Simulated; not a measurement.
# Ce (Fm-3m, 1 atom in the cell): heat capacity C_V against temperature, fitted and tested on a withheld row

System: Ce (Fm-3m, 1 atom in the cell), 1 Ce in the cell. Cell as run: a = 3.238, b = 3.238, c = 3.238 Å, angles 60.0, 60.0, 60.0°, 1 atoms. From the study “Lattice dynamics of Ce (Fm-3m, 1 atom in the cell)”.

Method: DFT PBEsol, scalar-relativistic, plane waves, PAW. Settings shared by all rows: cutoff 420 eV, 16×16×16 k-mesh, 4×4×4 q-mesh, Methfessel-Paxton occupations, smearing width 0.2 eV. This run has no spin polarisation, although Ce can carry a moment. The phonon runs are without spin polarisation, although Ce often carries a moment. The 4f shell is treated without a U, so valence and screening may be off. Spin-orbit coupling is left out, which can matter for the heavy elements here. These are harmonic frequencies at zero temperature: anharmonic shifts, linewidths and thermal expansion are left out.

Harmonic thermodynamic functions per atom, from the density of states. Interpolated from a 4×4×4 q mesh.

Computed values, one withheld:

| temperature (K) | heat capacity C_V (J/mol-atom/K) |
| --- | --- |
| 0 | 0.00 |
| 50 | 14.60 |
| 100 | 21.46 |
| 200 | 23.99 |
| 300 | ? |
| 400 | 24.70 |
| 500 | 24.79 |
| 600 | 24.83 |
| 700 | 24.86 |
| 800 | 24.88 |
| 900 | 24.89 |
| 1000 | 24.90 |

Q: What heat capacity C_V should the row at temperature = 300 K hold? Fit a suitable law to the other rows.

**Law.** At high temperature the harmonic heat capacity approaches 3R as C_V = 3R (1 − Θ²/20T² + b/T⁴), a parabola in 1/T², with Θ the second-moment Debye temperature. Only rows above 0.85 × 3R are used. In symbols, C_V = c0 + c1 w + c2 w², w = 10⁴/T², with heat capacity C_V in J/mol-atom/K.

**Fit.** Least squares on 9 rows gives c0 = 24.9403, c1 = -3.9025 and c2 = 0.42209.

| temperature (K) | w | computed | fit | computed − fit |
| --- | --- | --- | --- | --- |
| 100 | 1 | 21.46 | 21.460 | 0.000 |
| 200 | 0.25 | 23.99 | 23.991 | -0.001 |
| 400 | 0.0625 | 24.70 | 24.698 | 0.002 |
| 500 | 0.04 | 24.79 | 24.785 | 0.005 |
| 600 | 0.027778 | 24.83 | 24.832 | -0.002 |
| 700 | 0.020408 | 24.86 | 24.861 | -0.001 |
| 800 | 0.015625 | 24.88 | 24.879 | 0.001 |
| 900 | 0.012346 | 24.89 | 24.892 | -0.002 |
| 1000 | 0.01 | 24.90 | 24.901 | -0.001 |

The intercept, 24.94, stands against 3R = 24.94 J/(mol K). From the linear term, Θ = √(−20 × 10⁴ c1 / c0) = 177 K.

**Prediction.** At temperature = 300 K, w = 0.11111, so the law predicts 24.512 J/mol-atom/K. The computed value is 24.51 J/mol-atom/K, within one unit of its last digit of the prediction. The row lies between fitted rows, so this is an interpolation. The miss is of the size of the rounding of the printed values.

Run time: 3.5 min on 4 threads of Arm Neoverse V2, shared host (DFPT phonons, PBEsol, Ce, 1 atom, k-mesh 16×16×16, cutoff 420 eV, q-mesh 4×4×4).

[Hosts, paths, dates, database ids (printed as entryN), source tags and the programs' standing remarks are cut or masked in the printed files.]
